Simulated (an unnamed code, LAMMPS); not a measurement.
## S in place of O at several sites of glassy 71SiO2-7B2O3-11Na2O-11K2O (mol %) (88 atoms)

At which site of glassy 71SiO2-7B2O3-11Na2O-11K2O (mol %) (88 atoms) does S in place of O cost least, and what about the site decides it?

Method: Kohn-Sham DFT, PBE, PAW (set soft_2), plane waves, in the unnamed code.

### 1. Starting point

The cell holds 88 atoms: 20 Si, 4 B, 6 Na, 6 K and 52 O. Its edges and angles: a = 10.921 Å, b = 10.921 Å, c = 10.921 Å, α = 90.0°, β = 90.0°, γ = 90.0°. 88 atoms (20 Si, 4 B, 6 Na, 6 K, 52 O) placed at random at 2.33 g/cm³, melted at 3000 K for 20 ps at fixed volume with the Buckingham and Coulomb pair potential of Guillot and Sator (Geochim. Cosmochim. Acta 71, 1249 (2007)) with the boron terms of Wang et al. (J. Non-Cryst. Solids 498, 294 (2018)). Quenched from 3000 K to 300 K at 20 K/ps and fixed volume, held 10 ps at zero pressure.

Limits known from the start: The quench rate of 20 K/ps is orders of magnitude faster than experiment, which tends to freeze in extra defects. The network of bonds at the start is that of the classical potential that made the cell, and needn't be the one that DFT or experiment would give. Only the Γ point is sampled, in a cell whose shortest periodic width is 11 Å.

### 2. Single point at the start

The forces at the start show how far the geometry lies from a minimum of this functional.

The input, input.yaml:

```yaml
crystal:
  lattice:
    - [10.92063, 0.0, 0.0]
    - [0.0, 10.92063, 0.0]
    - [0.0, 0.0, 10.92063]
  atoms:
    - { symbol: Si, position: [0.95, 0.47468, 0.39576] }
    - { symbol: Si, position: [0.50861, 0.80658, 0.82137] }
    - { symbol: Si, position: [0.95888, 0.86723, 0.4516] }
    - { symbol: Si, position: [0.548, 0.73364, 0.35269] }
    - { symbol: Si, position: [0.53023, 0.21217, 0.526] }
    - { symbol: Si, position: [0.98143, 0.15521, 0.02622] }
    - { symbol: Si, position: [0.00448, 0.43425, 0.93257] }
    - { symbol: Si, position: [0.78583, 0.33981, 0.61233] }
    - { symbol: Si, position: [0.21262, 0.50499, 0.72751] }
    - { symbol: Si, position: [0.77309, 0.94318, 0.63699] }
    - { symbol: Si, position: [0.55106, 0.41913, 0.03844] }
    - { symbol: Si, position: [0.72946, 0.50339, 0.8368] }
    - { symbol: Si, position: [0.81404, 0.16436, 0.81346] }
    - { symbol: Si, position: [0.27964, 0.61562, 0.36237] }
    - { symbol: Si, position: [0.76968, 0.03598, 0.16749] }
    - { symbol: Si, position: [0.73834, 0.57179, 0.20156] }
    - { symbol: Si, position: [0.36125, 0.60682, 0.95737] }
    - { symbol: Si, position: [0.87729, 0.77974, 0.06] }
    - { symbol: Si, position: [0.6395, 0.99863, 0.39678] }
    - { symbol: Si, position: [0.12605, 0.64557, 0.10782] }
    - { symbol: B, position: [0.51069, 0.64245, 0.60265] }
    - { symbol: B, position: [0.10419, 0.6692, 0.54344] }
    - { symbol: B, position: [0.75538, 0.77824, 0.83069] }
    - { symbol: B, position: [0.37042, 0.4362, 0.53763] }
    - { symbol: Na, position: [0.57548, 0.07617, 0.893] }
    - { symbol: Na, position: [0.77913, 0.62618, 0.545] }
    - { symbol: Na, position: [0.99763, 0.14412, 0.31028] }
    - { symbol: Na, position: [0.45209, 0.32629, 0.7937] }
    - { symbol: Na, position: [0.59883, 0.8112, 0.07729] }
    - { symbol: Na, position: [0.62768, 0.23291, 0.23483] }
    - { symbol: K, position: [0.32101, 0.13011, 0.88604] }
    - { symbol: K, position: [0.31038, 0.9494, 0.56208] }
    - { symbol: K, position: [0.09287, 0.86599, 0.80924] }
    - { symbol: K, position: [0.29587, 0.2913, 0.22863] }
    - { symbol: K, position: [0.13795, 0.20761, 0.55321] }
    - { symbol: K, position: [0.2761, 0.93974, 0.17876] }
    - { symbol: O, position: [0.02815, 0.36665, 0.33339] }
    - { symbol: O, position: [0.57359, 0.87958, 0.33056] }
    - { symbol: O, position: [0.7236, 0.44899, 0.69239] }
    - { symbol: O, position: [0.42722, 0.51193, 0.05315] }
    - { symbol: O, position: [0.9278, 0.1061, 0.89104] }
    - { symbol: O, position: [0.87093, 0.47675, 0.88574] }
    - { symbol: O, position: [0.72236, 0.65046, 0.83395] }
    - { symbol: O, position: [0.82719, 0.90445, 0.12903] }
    - { symbol: O, position: [0.31653, 0.54317, 0.83253] }
    - { symbol: O, position: [0.79555, 0.66125, 0.09511] }
    - { symbol: O, position: [0.05385, 0.53053, 0.04301] }
    - { symbol: O, position: [0.63512, 0.03766, 0.10972] }
    - { symbol: O, position: [0.24565, 0.67286, 0.02302] }
    - { symbol: O, position: [0.45594, 0.53002, 0.58211] }
    - { symbol: O, position: [0.7564, 0.05301, 0.73624] }
    - { symbol: O, position: [0.77958, 0.81294, 0.69575] }
    - { symbol: O, position: [0.46189, 0.71443, 0.93513] }
    - { symbol: O, position: [0.64389, 0.85081, 0.86398] }
    - { symbol: O, position: [0.56435, 0.6967, 0.49724] }
    - { symbol: O, position: [0.89874, 0.9644, 0.55153] }
    - { symbol: O, position: [0.50199, 0.71112, 0.70988] }
    - { symbol: O, position: [0.66958, 0.95543, 0.53105] }
    - { symbol: O, position: [0.65849, 0.4658, 0.1377] }
    - { symbol: O, position: [0.28563, 0.41366, 0.63728] }
    - { symbol: O, position: [0.00234, 0.29702, 0.98803] }
    - { symbol: O, position: [0.85554, 0.41468, 0.50376] }
    - { symbol: O, position: [0.15196, 0.62904, 0.66258] }
    - { symbol: O, position: [0.18376, 0.61689, 0.24539] }
    - { symbol: O, position: [0.86824, 0.24775, 0.69773] }
    - { symbol: O, position: [0.44164, 0.32932, 0.5003] }
    - { symbol: O, position: [0.87571, 0.13403, 0.12216] }
    - { symbol: O, position: [0.8543, 0.79362, 0.38094] }
    - { symbol: O, position: [0.10291, 0.44185, 0.81362] }
    - { symbol: O, position: [0.31223, 0.48416, 0.42607] }
    - { symbol: O, position: [0.74766, 0.05812, 0.3124] }
    - { symbol: O, position: [0.40335, 0.68901, 0.32183] }
    - { symbol: O, position: [0.03784, 0.78081, 0.55122] }
    - { symbol: O, position: [0.50195, 0.2858, 0.05666] }
    - { symbol: O, position: [0.41442, 0.91617, 0.81399] }
    - { symbol: O, position: [0.85879, 0.80629, 0.91125] }
    - { symbol: O, position: [0.1042, 0.09367, 0.06377] }
    - { symbol: O, position: [0.04743, 0.94937, 0.37013] }
    - { symbol: O, position: [0.67171, 0.26656, 0.54741] }
    - { symbol: O, position: [0.02383, 0.75218, 0.09707] }
    - { symbol: O, position: [0.21355, 0.69613, 0.4676] }
    - { symbol: O, position: [0.53978, 0.1126, 0.41344] }
    - { symbol: O, position: [0.8393, 0.52738, 0.30356] }
    - { symbol: O, position: [0.03864, 0.57005, 0.47938] }
    - { symbol: O, position: [0.60509, 0.46066, 0.90942] }
    - { symbol: O, position: [0.63936, 0.65966, 0.26886] }
    - { symbol: O, position: [0.4924, 0.15241, 0.65968] }
    - { symbol: O, position: [0.72357, 0.241, 0.89355] }
kpoints:
  mp_grid: { grid: [1, 1, 1] }
hamiltonian:
  xc: pbe
scf:
  occupations: { method: fixed }
output:
  forces: true
```

The run is started by

```sh
dft run input.yaml --threads 4 --pin off --max-ram 8192MiB --backend cpu --events-out ev --progress --plain --runs-dir out
```

Output:

```text
[...]
Pseudopotentials: kind: paw
Pseudopotential: Si, paw, valence charge 4, recommended cutoff 420 eV (normal), Si.paw
Pseudopotential: B, paw, valence charge 3, recommended cutoff 420 eV (normal), B.paw
Pseudopotential: Na, paw, valence charge 9, recommended cutoff 420 eV (normal), Na.paw
Pseudopotential: K, paw, valence charge 9, recommended cutoff 420 eV (normal), K.paw
Pseudopotential: O, paw, valence charge 6, recommended cutoff 420 eV (normal), O.paw
[... 5 lines on functional and potentials left out ...]
Crystal: 88 atoms, lattice volume = 1302.396 Å³
Basis set: ecut = 420 eV, 25533 PW (Γ), exchange–correlation on 150×150×150 points (8 copies of the dense FFT grid, shifted against one another)
Bands: 344, of which v1, the nominal top of the filled ones, is band 256 counted from 1 (255 counted from 0)
Symmetry: 1 space group operations
Space group: P1 (ITA 1), of the structure as read, at distance tolerance 1.1e-4 Å
k-points: 1
[... 11 lines on functional and potentials left out ...]
Initial density: superposition of atomic densities (neutral atoms: chi_scale 0, normalization atom), corrected by the library's trained network
Initial wavefunctions: pseudopotential atomic-orbital guess
[...]
SCF iter   1: F=—  HF=-61074.163272 eV  |F-HF|=—  |Δ(HF+E_count)|=         —  Δρ=3.07e-3  dr2=3.03e-1  ethr=1.77e-3  ⟨swp⟩=6.0  Hψ=1213  notcnv=0  defer=86
preconditioner: auto → Resta (q_TF=auto, 2.335 Å⁻¹)  ε∞=2.8  [insulator: Δε(μ)=1.344 eV  Ē_g=16.720 eV  n_scr=256 (ndim 8)  ℏωp=22.7 eV  f_vac=0.177  ε∞_Penn≈2.8]
SCF iter   2: F=—  HF=-61074.101819 eV  |F-HF|=—  |Δ(HF+E_count)|=   6.15e-2  Δρ=1.88e-3  dr2=6.78e-2  ethr=5.92e-5  ⟨swp⟩=3.0  Hψ=528  notcnv=0  defer=86
SCF iter   3: F=—  HF=-61074.090199 eV  |F-HF|=—  |Δ(HF+E_count)|=   1.16e-2  Δρ=8.25e-4  dr2=2.26e-2  ethr=1.32e-5  ⟨swp⟩=3.0  Hψ=443  notcnv=0  defer=76
automatic band count: iteration 3 solves 334 bands in place of 344: the levels show a gap, and the empty bands left out lie too high to hold charge; the band table lists the bands solved (type scf.n_extra_bands for more)
SCF iter   4: F=—  HF=-61074.086005 eV  |F-HF|=—  |Δ(HF+E_count)|=   4.19e-3  Δρ=4.23e-4  dr2=2.73e-3  ethr=4.41e-6  ⟨swp⟩=3.0  Hψ=446  notcnv=0  defer=76
SCF iter   5: F=—  HF=-61074.085948 eV  |F-HF|=—  |Δ(HF+E_count)|=   5.71e-5  Δρ=2.23e-4  dr2=6.35e-4  ethr=5.33e-7  ⟨swp⟩=3.0  Hψ=532  notcnv=0  defer=76
[...]
SCF iter   9: F=—  HF=-61074.083611 eV  |F-HF|=—  |Δ(HF+E_count)|=   1.17e-6  Δρ=5.36e-6  dr2=4.13e-7  ethr=4.64e-10  ⟨swp⟩=2.0  Hψ=444  notcnv=0  defer=76
SCF iter  10: F=-61074.083611 eV  HF=-61074.083611 eV  |F-HF|=3.25e-8  |Δ(HF+E_count)|=   1.70e-7  Δρ=2.37e-6  dr2=7.87e-8  ethr=1.95e-11  ⟨swp⟩=5.0  Hψ=1060  notcnv=0
SCF 1 converged in 10 iterations: F = -61074.083611 eV  dr2 = 7.87e-8
[...]
SCF converged after 10 iterations
Free energy (F): -61074.083611 eV
Harris-Foulkes:  -61074.083611 eV  (|F-HF|=3.25e-8)
Internal energy: -61074.083611 eV  (E = F + TS)
E sigma→0 (E₀):  -61074.083611 eV
Fermi energy:    4.782873 eV
--- Per-component energies (eV) ---
[...]
Σ components = -61074.083611   (vs F -61074.083611, Δ=0.00e0)
--- Forces (eV/Å), atoms counted from 1 ---
  atom   1  Si     1.71396451    -0.46700738     1.28163377
  atom   2  Si    -0.74628211    -0.63525380     0.43811534
  atom   3  Si    -0.31940580    -1.35211070    -0.16474065
  atom   4  Si    -1.43229120    -1.13193710     2.18089550
[...]
atom  88  O     -0.88292409    -0.12481412     0.04565597
  max |Σ_I F_I| component: 1.28e-4 eV/Å
```

Run time: 9.9 s. Hardware: 4 threads of Arm Neoverse V2, shared host; peak memory 1.4 GiB.

Reading the cycles: dr2 is the Hartree energy of the density residual (eV), the measure of convergence; HF is the Harris–Foulkes estimate of the energy, which meets the free energy F at convergence.

The r.m.s. force at the start is 1.1 eV/Å.

### 3. Relaxation

The atoms are relaxed in the fixed cell, aiming at the force tolerance of the input.

The input, input.yaml:

```yaml
crystal:
  lattice:
    - [10.92063, 0.0, 0.0]
    - [0.0, 10.92063, 0.0]
    - [0.0, 0.0, 10.92063]
  atoms:
    [... the 88 atom lines of step 2 ...]
kpoints:
  mp_grid: { grid: [1, 1, 1] }
hamiltonian:
  xc: pbe
scf:
  occupations: { method: fixed }
output:
  forces: true
relax:
  f_tol: 0.05
  max_steps: 120
```

Output:

```text
[...]
Pseudopotentials: kind: paw
Pseudopotential: Si, paw, valence charge 4, recommended cutoff 420 eV (normal), Si.paw
Pseudopotential: B, paw, valence charge 3, recommended cutoff 420 eV (normal), B.paw
Pseudopotential: Na, paw, valence charge 9, recommended cutoff 420 eV (normal), Na.paw
Pseudopotential: K, paw, valence charge 9, recommended cutoff 420 eV (normal), K.paw
Pseudopotential: O, paw, valence charge 6, recommended cutoff 420 eV (normal), O.paw
[...]
Crystal: 88 atoms, lattice volume = 1302.396 Å³
Basis set: ecut = 420 eV, 25533 PW (Γ), exchange–correlation on 150×150×150 points (8 copies of the dense FFT grid, shifted against one another)
Bands: 344, of which v1, the nominal top of the filled ones, is band 256 counted from 1 (255 counted from 0)
Symmetry: 1 space group operations
Space group: P1 (ITA 1), of the structure as read, at distance tolerance 1.1e-4 Å
k-points: 1
[...]
Initial density: superposition of atomic densities (neutral atoms: chi_scale 0, normalization atom), corrected by the library's trained network
Initial wavefunctions: pseudopotential atomic-orbital guess
[...]
SCF iter   1: F=—  HF=-61074.163273 eV  |F-HF|=—  |Δ(HF+E_count)|=         —  Δρ=3.07e-3  dr2=3.03e-1  ethr=1.77e-3  ⟨swp⟩=6.0  Hψ=1213  notcnv=0  defer=86
preconditioner: auto → Resta (q_TF=auto, 2.335 Å⁻¹)  ε∞=2.8  [insulator: Δε(μ)=1.344 eV  Ē_g=16.720 eV  n_scr=256 (ndim 8)  ℏωp=22.7 eV  f_vac=0.177  ε∞_Penn≈2.8]
SCF iter   2: F=—  HF=-61074.101823 eV  |F-HF|=—  |Δ(HF+E_count)|=   6.14e-2  Δρ=1.88e-3  dr2=6.78e-2  ethr=5.92e-5  ⟨swp⟩=3.0  Hψ=528  notcnv=0  defer=86
SCF iter   3: F=—  HF=-61074.090220 eV  |F-HF|=—  |Δ(HF+E_count)|=   1.16e-2  Δρ=8.25e-4  dr2=2.26e-2  ethr=1.32e-5  ⟨swp⟩=3.0  Hψ=443  notcnv=0  defer=76
automatic band count: iteration 3 solves 334 bands in place of 344: the levels show a gap, and the empty bands left out lie too high to hold charge; the band table lists the bands solved (type scf.n_extra_bands for more)
SCF iter   4: F=—  HF=-61074.083665 eV  |F-HF|=—  |Δ(HF+E_count)|=   6.55e-3  Δρ=4.23e-4  dr2=2.74e-3  ethr=4.41e-6  ⟨swp⟩=3.0  Hψ=510  notcnv=0  defer=76
SCF iter   5: F=—  HF=-61074.083586 eV  |F-HF|=—  |Δ(HF+E_count)|=   7.89e-5  Δρ=2.23e-4  dr2=6.34e-4  ethr=5.34e-7  ⟨swp⟩=3.0  Hψ=532  notcnv=0  defer=76
SCF iter   6: F=—  HF=-61074.083589 eV  |F-HF|=—  |Δ(HF+E_count)|=   2.37e-6  Δρ=7.42e-5  dr2=6.84e-5  ethr=1.24e-7  ⟨swp⟩=2.0  Hψ=450  notcnv=0  defer=76
SCF iter   7: F=-61074.083603 eV  HF=-61074.083604 eV  |F-HF|=1.69e-6  |Δ(HF+E_count)|=   1.58e-5  Δρ=3.70e-5  dr2=1.65e-5  ethr=1.22e-8  ⟨swp⟩=5.0  Hψ=1024  notcnv=0
SCF 1 converged in 7 iterations: F = -61074.083603 eV  dr2 = 1.65e-5
[...]
relax step   1: F+E_penalty+E_count = -61074.08360271 eV  Δ(F+E_penalty+E_count) = +0.000e0 eV  max|allowed force component| = 4.762e0 eV/Å  Δτ_max = 0.0000 Å  (7 SCF iters, dr2 threshold 6.25e-5 eV, accepted)
[... from here on, the SCF cycles and remarks between the steps are left out, and one step in 5 is shown ...]
relax step   2: F+E_penalty+E_count = -61077.90540379 eV  Δ(F+E_penalty+E_count) = -3.822e0 eV  max|allowed force component| = 3.223e0 eV/Å  Δτ_max = 0.1948 Å  (7 SCF iters, dr2 threshold 1.00e-4 eV, accepted)
relax step   5: F+E_penalty+E_count = -61081.83879993 eV  Δ(F+E_penalty+E_count) = -4.967e-1 eV  max|allowed force component| = 3.000e-1 eV/Å  Δτ_max = 0.1950 Å  (7 SCF iters, dr2 threshold 1.74e-5 eV, accepted)
relax step  10: F+E_penalty+E_count = -61082.78461400 eV  Δ(F+E_penalty+E_count) = -1.000e-1 eV  max|allowed force component| = 2.951e-1 eV/Å  Δτ_max = 0.1951 Å  (7 SCF iters, dr2 threshold 1.55e-5 eV, accepted)
relax step  15: F+E_penalty+E_count = -61083.23931290 eV  Δ(F+E_penalty+E_count) = -5.891e-2 eV  max|allowed force component| = 4.557e-1 eV/Å  Δτ_max = 0.1924 Å  (6 SCF iters, dr2 threshold 1.00e-4 eV, accepted)
relax step  20: F+E_penalty+E_count = -61083.38531403 eV  Δ(F+E_penalty+E_count) = -2.354e-2 eV  max|allowed force component| = 1.529e-1 eV/Å  Δτ_max = 0.1916 Å  (7 SCF iters, dr2 threshold 2.16e-5 eV, accepted)
relax step  25: F+E_penalty+E_count = -61083.65809928 eV  Δ(F+E_penalty+E_count) = -8.643e-2 eV  max|allowed force component| = 3.177e-1 eV/Å  Δτ_max = 0.1949 Å  (5 SCF iters, dr2 threshold 7.86e-5 eV, accepted)
relax step  30: F+E_penalty+E_count = -61083.83120288 eV  Δ(F+E_penalty+E_count) = -2.424e-2 eV  max|allowed force component| = 1.526e-1 eV/Å  Δτ_max = 0.1436 Å  (7 SCF iters, dr2 threshold 2.58e-6 eV, accepted)
[...]
relax step  60: F+E_penalty+E_count = -61084.43057181 eV  Δ(F+E_penalty+E_count) = -2.481e-2 eV  max|allowed force component| = 1.316e-1 eV/Å  Δτ_max = 0.1905 Å  (7 SCF iters, dr2 threshold 1.50e-5 eV, accepted)
relax step  65: F+E_penalty+E_count = -61084.55321586 eV  Δ(F+E_penalty+E_count) = -3.531e-2 eV  max|allowed force component| = 1.571e-1 eV/Å  Δτ_max = 0.1952 Å  (6 SCF iters, dr2 threshold 1.20e-5 eV, accepted)
relax step  70: F+E_penalty+E_count = -61084.79553134 eV  Δ(F+E_penalty+E_count) = -5.511e-2 eV  max|allowed force component| = 1.873e-1 eV/Å  Δτ_max = 0.1950 Å  (6 SCF iters, dr2 threshold 1.83e-5 eV, accepted)
relax step  73: F+E_penalty+E_count = -61084.88282876 eV  Δ(F+E_penalty+E_count) = -7.923e-3 eV  max|allowed force component| = 1.676e-1 eV/Å  Δτ_max = 0.2000 Å  (7 SCF iters, dr2 threshold 1.28e-5 eV, accepted)
[...]
Step cancelled. What follows is not a result of the run: it is the report of the last solve that finished, which converged after 7 SCF iterations.
Free energy (F): -61084.882829 eV
Harris-Foulkes:  -61084.882826 eV  (|F-HF|=2.92e-6)
Internal energy: -61084.882829 eV  (E = F + TS)
E sigma→0 (E₀):  -61084.882829 eV
Fermi energy:    3.313588 eV
--- Per-component energies (eV) ---
[...]
Σ components = -61084.882829   (vs F -61084.882829, Δ=0.00e0)
--- Forces (eV/Å), atoms counted from 1 ---
  atom   1  Si    -0.07849793     0.13937440     0.01188511
  atom   2  Si    -0.03367345     0.01256195     0.00758563
  atom   3  Si    -0.02014096    -0.00612523    -0.09129784
  atom   4  Si    -0.02106627     0.01669070     0.02336760
[...]
atom  88  O      0.06379574    -0.02254373    -0.04223499
  max |Σ_I F_I| component: 7.59e-4 eV/Å
End of that report.
Error: SIGTERM received: cancelled by the caller after 2 completed SCF iterations
```

The job ended after 9.2 min (4 threads; peak memory 1.4 GiB).

The relaxation was stopped at its limit after 73 steps, 10.8 eV below its start, with a largest force component of 0.17 eV/Å.

(Continued in part 2 of 3.)

[Logs are printed without paths, hosts, clocks, repeated set-up lines and the standing remarks that a program may print on its own settings, such as how far it seeks lower states.]

[Hosts, paths, dates, database ids (printed as entryN), source tags and the programs' standing remarks are cut or masked in the printed files.]
